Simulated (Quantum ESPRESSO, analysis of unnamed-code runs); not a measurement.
# Al2O3 (R-3c):V_O, the line between charges +2/+1 (Quantum ESPRESSO)

How strongly does a change of charge (+2/+1) at V_O couple to the lattice of Al2O3 (R-3c)? Model: a cell of 80 host atoms with 1 O taken out.

Main program and level: Quantum ESPRESSO 7.5; Quantum ESPRESSO plane-wave DFT, PBE, GBRV 1.5 PBE potentials; two charge states of a defect supercell and the line between their minima.

## Step 1: Set-up

The cell holds 79 atoms: 32 Al and 47 O. Its edges and angles: a = 10.377 Å, b = 10.377 Å, c = 10.377 Å, α = 55.3°, β = 55.3°, γ = 55.3°. It derives from Al2O3. Nearest the centre at fractional (0.625, 0.278, 0.472): Al41 at 1.87 Å, Al2 at 1.89 Å, Al52 at 2.00 Å, Al53 at 2.01 Å, O16 at 2.54 Å, O79 at 2.59 Å, O57 at 2.64 Å, O18 at 2.65 Å. The cell carries charge +2.

The host's cell was relaxed beforehand at this level; the supercell's shortest repeat is 9.6 Å, and it is sampled at the zone centre.

## Step 2: Relaxation at charge +2

Each charge is relaxed from slightly displaced atoms, without symmetry and at a held total moment; a net charge is offset by a uniform background.

Input file pw.in:

```
&CONTROL
  calculation = 'relax'
  prefix = 'pwscf'
  outdir = './tmp'
  pseudo_dir = './pseudo'
  tprnfor = .true.
  disk_io = 'low'
  nstep = 90
  forc_conv_thr = 0.00047
  etot_conv_thr = 0.0001
/
&SYSTEM
  ibrav = 0
  nat = 79
  ntyp = 2
  ecutwfc = 45
  ecutrho = 360
  nbnd = 196
  occupations = 'smearing'
  smearing = 'fd'
  degauss = 0.00073499
  tot_charge = 2
  nosym = .true.
/
&ELECTRONS
  conv_thr = 8d-08
  electron_maxstep = 100
  mixing_beta = 0.5
/
&IONS
  ion_dynamics = 'bfgs'
/
ATOMIC_SPECIES
Al    26.9815 al_pbe_v1.uspp.F.UPF
O     15.9990 o_pbe_v1.2.uspp.F.UPF
CELL_PARAMETERS angstrom
   4.8160594650    2.7805532811    8.7613170705
  -4.8160594650    2.7805532811    8.7613170705
   0.0000000000   -5.5611065621    8.7613170705
ATOMIC_POSITIONS crystal
Al     0.3240134996    0.3240096682    0.3232057761
Al     0.4237389428    0.4265127619    0.4263522381
[... 3 atom lines left out ...]
O      0.4715259380    0.1224474690    0.2802431221
O      0.0229158673    0.3757502686    0.2231806823
[... 3 atom lines left out ...]
Al     0.3205285842    0.3252943137    0.8242000952
[... 1 atom line left out ...]
Al     0.0743108847    0.0744121761    0.5719760613
Al     0.1760623366    0.1764102412    0.6759383335
[... 1 atom line left out ...]
O      0.4703443260    0.1282501391    0.7766098775
[... 1 atom line left out ...]
O      0.3735284686    0.2241766412    0.5282822240
[... 1 atom line left out ...]
O      0.2800339898    0.4717815782    0.6220276500
[... 4 atom lines left out ...]
O      0.2218214979    0.5294382933    0.3758923081
O      0.4724819527    0.6234218575    0.2784651615
[... 5 atom lines left out ...]
Al     0.4280671124    0.9247901812    0.9264432110
[... 5 atom lines left out ...]
O      0.3748350792    0.7201286775    0.5299006793
[... 2 atom lines left out ...]
Al     0.8234394212    0.3231612691    0.3248945288
Al     0.9221793199    0.4284014595    0.4283421406
[... 1 atom line left out ...]
Al     0.6769634069    0.1746064847    0.1780655091
O      0.7214479274    0.0272142855    0.3784764189
O      0.9739425610    0.1225393575    0.2780491172
O      0.5275883408    0.3749991511    0.2242933670
O      0.8736558079    0.2222595799    0.0277264321
O      0.7766807235    0.4724564618    0.1280150070
[... 2 atom lines left out ...]
Al     0.5734032583    0.0733784691    0.5744030728
Al     0.6741722489    0.1784659294    0.6784953986
O      0.7201123588    0.0283771841    0.8770879838
[... 1 atom line left out ...]
O      0.5259388993    0.3748203691    0.7254989786
O      0.8745983875    0.2215842974    0.5275293041
[... 3 atom lines left out ...]
Al     0.9253164535    0.9266904353    0.4273735700
Al     0.5733058523    0.5742460429    0.0741844373
Al     0.6787629300    0.6750986013    0.1750952201
O      0.7203346053    0.5282641093    0.3780269483
[... 5 atom lines left out ...]
Al     0.8214248867    0.8266843885    0.8218512387
[... 1 atom line left out ...]
Al     0.5708720451    0.5774437469    0.5734584875
[... 3 atom lines left out ...]
O      0.5274551662    0.8731018927    0.7233162975
[... 2 atom lines left out ...]
O      0.7804953290    0.9680135880    0.6280112352
K_POINTS gamma
```

The run is started by

```
$ OMP_NUM_THREADS=1 mpirun -n 8 pw.x -in pw.in > pw.out
```

Output:

```text
[shortened: banners, details of potentials and solvers, and blank lines are left out]
     gamma-point specific algorithms are used
     one sub-group per band group will be used
     scalapack distributed-memory algorithm (size of sub-group:  2*  2 procs)
     bravais-lattice index     =            0
     lattice parameter (alat)  =      19.6101  a.u.
     unit-cell volume          =    4750.5108 (a.u.)^3
     number of atoms/cell      =           79
     number of atomic types    =            2
     number of electrons       =       376.00
     number of Kohn-Sham states=          196
     kinetic-energy cutoff     =      45.0000  Ry
     charge density cutoff     =     360.0000  Ry
     scf convergence threshold =      8.0E-08
     mixing beta               =       0.5000
     number of iterations used =            8  plain     mixing
     energy convergence thresh.=      1.0E-04
     force convergence thresh. =      4.7E-04
     Exchange-correlation= SLA  PW   PBE  PBE
                           (   1   4   3   4   0   0   0)
     nstep                     =           90
     crystal axes: (cart. coord. in units of alat)
               a(1) = (   0.464099   0.267948   0.844284 )
               a(2) = (  -0.464099   0.267948   0.844284 )
               a(3) = (   0.000000  -0.535896   0.844284 )
     PseudoPot. # 1 for Al read from file:
     al_pbe_v1.uspp.F.UPF
     Pseudo is Ultrasoft + core correction, Zval =  3.0
[...]
PseudoPot. # 2 for O  read from file:
     o_pbe_v1.2.uspp.F.UPF
     Pseudo is Ultrasoft + core correction, Zval =  6.0
[...]
atomic species   valence    mass     pseudopotential
     Al                3.00    26.98150     Al( 1.00)
     O                 6.00    15.99900     O ( 1.00)
     No symmetry found
     site n.     atom                  positions (alat units)
         1        Al     tau(   1) = (   0.0000018   0.0004318   0.8199931  )
         2        Al     tau(   2) = (  -0.0012873  -0.0006572   1.0778164  )
         3        Al     tau(   3) = (   0.0000869   0.0019372   0.1864649  )
         4        Al     tau(   4) = (  -0.0008969   0.0007081   0.4465526  )
[...]
number of k points=     1  Fermi-Dirac smearing, width (Ry)=  0.0007
                       cart. coord. in units 2pi/alat
        k(    1) = (   0.0000000   0.0000000   0.0000000), wk =   2.0000000
     Dense  grid:   273920 G-vectors     FFT dimensions: ( 120, 120, 120)
     Smooth grid:    96819 G-vectors     FFT dimensions: (  90,  90,  90)
     starting charge     377.9210, renormalised to     376.0000
     Self-consistent Calculation
     iteration #  1     ecut=    45.00 Ry     beta= 0.50
     total energy              =   -1738.08166583 Ry
     estimated scf accuracy    <      19.36794235 Ry
     iteration #  2     ecut=    45.00 Ry     beta= 0.50
     total energy              =   -1743.22978618 Ry
     estimated scf accuracy    <       3.93302332 Ry
     iteration #  3     ecut=    45.00 Ry     beta= 0.50
     total energy              =   -1744.00739019 Ry
     estimated scf accuracy    <       1.02296329 Ry
[...]
c_bands:  1 eigenvalues not converged
[...]
c_bands:  1 eigenvalues not converged
[...]
[... 95 further cycles ...]
[...]
estimated scf accuracy    <       0.00000014 Ry
     iteration #  4     ecut=    45.00 Ry     beta= 0.50
     total energy              =   -1744.31068035 Ry
     estimated scf accuracy    <       0.00000002 Ry
     iteration #  5     ecut=    45.00 Ry     beta= 0.50
     total energy              =   -1744.31068035 Ry
     estimated scf accuracy    <          1.3E-09 Ry
     iteration #  6     ecut=    45.00 Ry     beta= 0.50
     End of self-consistent calculation
          k = 0.0000 0.0000 0.0000 ( 12117 PWs)   bands (ev):
   -11.7750 -10.9484 -10.8792 -10.7919 -10.7661 -10.6778 -10.6750 -10.6711
   -10.6604 -10.6147 -10.6129 -10.5709 -10.1487 -10.0262 -10.0015  -9.8924
    -9.8562  -9.7928  -9.7544  -9.6541  -9.6347  -9.5937  -9.5656  -9.4458
    -9.4105  -9.4093  -9.3963  -9.3290  -9.3154  -9.2913  -9.2726  -9.2558
[...]
the Fermi energy is     9.1202 ev
!    total energy              =   -1744.31068035 Ry
     estimated scf accuracy    <          9.0E-11 Ry
     smearing contrib. (-TS)   =       0.00000000 Ry
     internal energy E=F+TS    =   -1744.31068035 Ry
     The total energy is F=E-TS. E is the sum of the following terms:
     one-electron contribution =    -352.21110589 Ry
     hartree contribution      =     447.21516569 Ry
     xc contribution           =    -489.70768371 Ry
     ewald contribution        =   -1349.60705644 Ry
     convergence has been achieved in   6 iterations
     Forces acting on atoms (cartesian axes, Ry/au):
     atom    1 type  1   force =     0.00002721    0.00000051   -0.00007752
     atom    2 type  1   force =    -0.00019695   -0.00009930   -0.00002544
     atom    3 type  1   force =    -0.00029159    0.00013058   -0.00018101
     atom    4 type  1   force =     0.00002351    0.00010120    0.00005463
[...]
Total force =     0.002685     Total SCF correction =     0.000020
     Energy error            =      2.0E-05 Ry
     Gradient error          =      5.2E-04 Ry/Bohr
     number of scf cycles    =  15
     number of bfgs steps    =  14
     energy             old  =   -1744.3106601874 Ry
     energy             new  =   -1744.3106803498 Ry
     CASE: energy            _new < energy            _old
     new trust radius        =       0.0012751642 bohr
     new conv_thr            =       0.0000000008 Ry
ATOMIC_POSITIONS (crystal)
Al               0.3208660322        0.3215258025        0.3208438503
Al               0.3940665043        0.4478496909        0.4178013028
Al               0.0733073731        0.0754290880        0.0727063386
Al               0.1870486130        0.1725267168        0.1701988301
[...]
Self-consistent Calculation
     iteration #  1     ecut=    45.00 Ry     beta= 0.50
     total energy              =   -1744.31068934 Ry
     estimated scf accuracy    <       0.00000470 Ry
     iteration #  2     ecut=    45.00 Ry     beta= 0.50
     total energy              =   -1744.31068967 Ry
     estimated scf accuracy    <       0.00000050 Ry
     iteration #  3     ecut=    45.00 Ry     beta= 0.50
     total energy              =   -1744.31068975 Ry
     estimated scf accuracy    <       0.00000005 Ry
     iteration #  4     ecut=    45.00 Ry     beta= 0.50
     total energy              =   -1744.31068976 Ry
     estimated scf accuracy    <          8.2E-09 Ry
     iteration #  5     ecut=    45.00 Ry     beta= 0.50
     End of self-consistent calculation
          k = 0.0000 0.0000 0.0000 ( 12117 PWs)   bands (ev):
   -11.7749 -10.9485 -10.8787 -10.7919 -10.7662 -10.6774 -10.6750 -10.6716
   -10.6601 -10.6148 -10.6133 -10.5697 -10.1491 -10.0259 -10.0013  -9.8919
    -9.8564  -9.7922  -9.7546  -9.6542  -9.6344  -9.5936  -9.5655  -9.4461
    -9.4103  -9.4090  -9.3965  -9.3289  -9.3155  -9.2914  -9.2723  -9.2562
[...]
the Fermi energy is     9.1206 ev
!    total energy              =   -1744.31068976 Ry
     estimated scf accuracy    <          5.5E-10 Ry
     smearing contrib. (-TS)   =       0.00000000 Ry
     internal energy E=F+TS    =   -1744.31068976 Ry
     The total energy is F=E-TS. E is the sum of the following terms:
     one-electron contribution =    -352.21198506 Ry
     hartree contribution      =     447.21545925 Ry
     xc contribution           =    -489.70779116 Ry
     ewald contribution        =   -1349.60637279 Ry
     convergence has been achieved in   5 iterations
     Forces acting on atoms (cartesian axes, Ry/au):
     atom    1 type  1   force =     0.00011381   -0.00006538    0.00000533
     atom    2 type  1   force =    -0.00010047   -0.00016864   -0.00004539
     atom    3 type  1   force =    -0.00015723    0.00010402   -0.00014229
     atom    4 type  1   force =     0.00009566   -0.00000322   -0.00001910
[...]
Total force =     0.001911     Total SCF correction =     0.000029
     Energy error            =      9.4E-06 Ry
     Gradient error          =      3.7E-04 Ry/Bohr
     bfgs converged in  16 scf cycles and  15 bfgs steps
     (criteria: energy <  1.0E-04 Ry, force <  4.7E-04 Ry/Bohr)
     End of BFGS Geometry Optimization
     Final energy             =   -1744.3106897609 Ry
Begin final coordinates
ATOMIC_POSITIONS (crystal)
Al               0.3208660322        0.3215258025        0.3208438503
Al               0.3940665043        0.4478496909        0.4178013028
Al               0.0733073731        0.0754290880        0.0727063386
Al               0.1870486130        0.1725267168        0.1701988301
[...]
End final coordinates
   JOB DONE.
```

Wall time 4.5 min (8 MPI ranks of Arm Neoverse V1, shared host); peak memory 1.5 GiB; 36 min of CPU time.

Step by step:

```csv
step,energy less that of the first step (eV)
0,0.0000
1,-2.1813
2,-2.8870
3,-3.0911
4,-3.2205
5,-3.2629
6,-3.3023
7,-3.3205
8,-3.3296
9,-3.3359
10,-3.3394
11,-3.3413
12,-3.3423
13,-3.3429
14,-3.3432
15,-3.3433
```

The atoms that moved most (Å):

```
atom      dx      dy      dz  length
Al41   0.106   0.238   0.161   0.306
 Al2  -0.246   0.024  -0.148   0.288
Al52   0.048  -0.127  -0.123   0.183
Al53   0.104  -0.100   0.100   0.175
  O7   0.098   0.073   0.092   0.153
 O79  -0.131   0.066   0.001   0.147
 O56   0.048   0.089  -0.087   0.134
 O25  -0.082  -0.036  -0.087   0.124
```

Levels next to the filling edge at the end (bands from 1, the run's own zero):

| spin | band | energy (eV) | filled by count |
| --- | --- | --- | --- |
| both | 184 | 7.001 | yes |
| both | 185 | 7.004 | yes |
| both | 186 | 7.109 | yes |
| both | 187 | 7.128 | yes |
| both | 188 | 7.165 | yes |
| both | 189 | 10.905 | no |
| both | 190 | 13.361 | no |
| both | 191 | 14.432 | no |
| both | 192 | 14.967 | no |
| both | 193 | 15.237 | no |

From the first step to the last the energy fell by 3.343 eV, and the largest move was 0.31 Å (Al41).

## Step 3: Relaxation at charge +1

The state with one electron more starts from the ideal cell with other random displacements.

Input file pw.in:

```
&CONTROL
  calculation = 'relax'
  prefix = 'pwscf'
  outdir = './tmp'
  pseudo_dir = './pseudo'
  tprnfor = .true.
  disk_io = 'low'
  nstep = 90
  forc_conv_thr = 0.00047
  etot_conv_thr = 0.0001
/
&SYSTEM
  ibrav = 0
  nat = 79
  ntyp = 2
  ecutwfc = 45
  ecutrho = 360
  nbnd = 197
  occupations = 'smearing'
  smearing = 'fd'
  degauss = 0.00073499
  nspin = 2
  starting_magnetization(1) = 0.1667
  starting_magnetization(2) = 0.0833
  tot_magnetization = 1
  tot_charge = 1
  nosym = .true.
/
&ELECTRONS
  conv_thr = 8d-08
  electron_maxstep = 100
  mixing_beta = 0.3
/
&IONS
  ion_dynamics = 'bfgs'
/
ATOMIC_SPECIES
Al    26.9815 al_pbe_v1.uspp.F.UPF
O     15.9990 o_pbe_v1.2.uspp.F.UPF
CELL_PARAMETERS angstrom
   4.8160594650    2.7805532811    8.7613170705
  -4.8160594650    2.7805532811    8.7613170705
   0.0000000000   -5.5611065621    8.7613170705
ATOMIC_POSITIONS crystal
Al     0.3229200329    0.3231987503    0.3230972341
Al     0.4260050560    0.4274383662    0.4247170814
[... 13 atom lines left out ...]
O      0.4720112018    0.1259372127    0.7790856876
[... 24 atom lines left out ...]
Al     0.8239746936    0.3240998185    0.3234800134
[... 10 atom lines left out ...]
Al     0.5722472747    0.0734582607    0.5737675469
Al     0.6744570902    0.1789541184    0.6745630951
[... 25 atom lines left out ...]
O      0.7770567864    0.9731297853    0.6235199333
K_POINTS gamma
```

Output:

```text
[shortened: banners, details of potentials and solvers, and blank lines are left out]
[banner, memory and clock lines left out]
     gamma-point specific algorithms are used
     one sub-group per band group will be used
     bravais-lattice index     =            0
     lattice parameter (alat)  =      19.6101  a.u.
     unit-cell volume          =    4750.5108 (a.u.)^3
     number of atoms/cell      =           79
     number of atomic types    =            2
     number of electrons       =       377.00 (up: 189.00, down: 188.00)
     number of Kohn-Sham states=          197
     kinetic-energy cutoff     =      45.0000  Ry
     charge density cutoff     =     360.0000  Ry
     scf convergence threshold =      8.0E-08
     mixing beta               =       0.3000
     number of iterations used =            8  plain     mixing
     energy convergence thresh.=      1.0E-04
     force convergence thresh. =      4.7E-04
     Exchange-correlation= SLA  PW   PBE  PBE
                           (   1   4   3   4   0   0   0)
     nstep                     =           90
     crystal axes: (cart. coord. in units of alat)
               a(1) = (   0.464099   0.267948   0.844284 )
               a(2) = (  -0.464099   0.267948   0.844284 )
               a(3) = (   0.000000  -0.535896   0.844284 )
     PseudoPot. # 1 for Al read from file:
     al_pbe_v1.uspp.F.UPF
     Pseudo is Ultrasoft + core correction, Zval =  3.0
[...]
PseudoPot. # 2 for O  read from file:
     o_pbe_v1.2.uspp.F.UPF
     Pseudo is Ultrasoft + core correction, Zval =  6.0
[...]
atomic species   valence    mass     pseudopotential
[...]
number of bfgs steps    =  11
     energy             old  =   -1743.5730282528 Ry
     energy             new  =   -1743.5730527331 Ry
     CASE: energy            _new < energy            _old
     new trust radius        =       0.0017447335 bohr
[...]
ATOMIC_POSITIONS (crystal)
Al               0.3225982532        0.3225805898        0.3227825669
[...]
Self-consistent Calculation
     iteration #  1     ecut=    45.00 Ry     beta= 0.30
     total energy              =   -1743.57306596 Ry
     estimated scf accuracy    <       0.00000610 Ry
     total magnetization       =     1.00 Bohr mag/cell
[...]
iteration #  6     ecut=    45.00 Ry     beta= 0.30
[...]
k = 0.0000 0.0000 0.0000 ( 12117 PWs)   bands (ev):
   -11.7836 -10.9010 -10.8298 -10.7979 -10.7330 -10.7060 -10.6979 -10.6917
[...]
k = 0.0000 0.0000 0.0000 ( 12117 PWs)   bands (ev):
   -11.7762 -10.8903 -10.8207 -10.7896 -10.7248 -10.6999 -10.6884 -10.6879
[...]
the spin up/dw Fermi energies are    12.7741    9.2516 ev
!    total energy              =   -1743.57306563 Ry
     estimated scf accuracy    <          3.7E-10 Ry
[...]
total magnetization       =     1.00 Bohr mag/cell
     absolute magnetization    =     1.05 Bohr mag/cell
     convergence has been achieved in   6 iterations
     Forces acting on atoms (cartesian axes, Ry/au):
     atom    1 type  1   force =    -0.00029876    0.00002910   -0.00031818
[...]
Total force =     0.002268     Total SCF correction =     0.000043
[...]
bfgs converged in  13 scf cycles and  12 bfgs steps
[...]
End of BFGS Geometry Optimization
     Final energy             =   -1743.5730656335 Ry
[...]
ATOMIC_POSITIONS (crystal)
Al               0.3225982532        0.3225805898        0.3227825669
```

The job ended after 7.5 min (8 MPI ranks; peak memory 2.1 GiB; 60 min of CPU time).

(Continued in part 2 of 2.)

[Logs are printed without paths, hosts, clocks, repeated set-up lines and the standing remarks that a program may print on its own settings, such as how far it seeks lower states.]

[Hosts, paths, dates, database ids (printed as entryN), source tags and the programs' standing remarks are cut or masked in the printed files.]
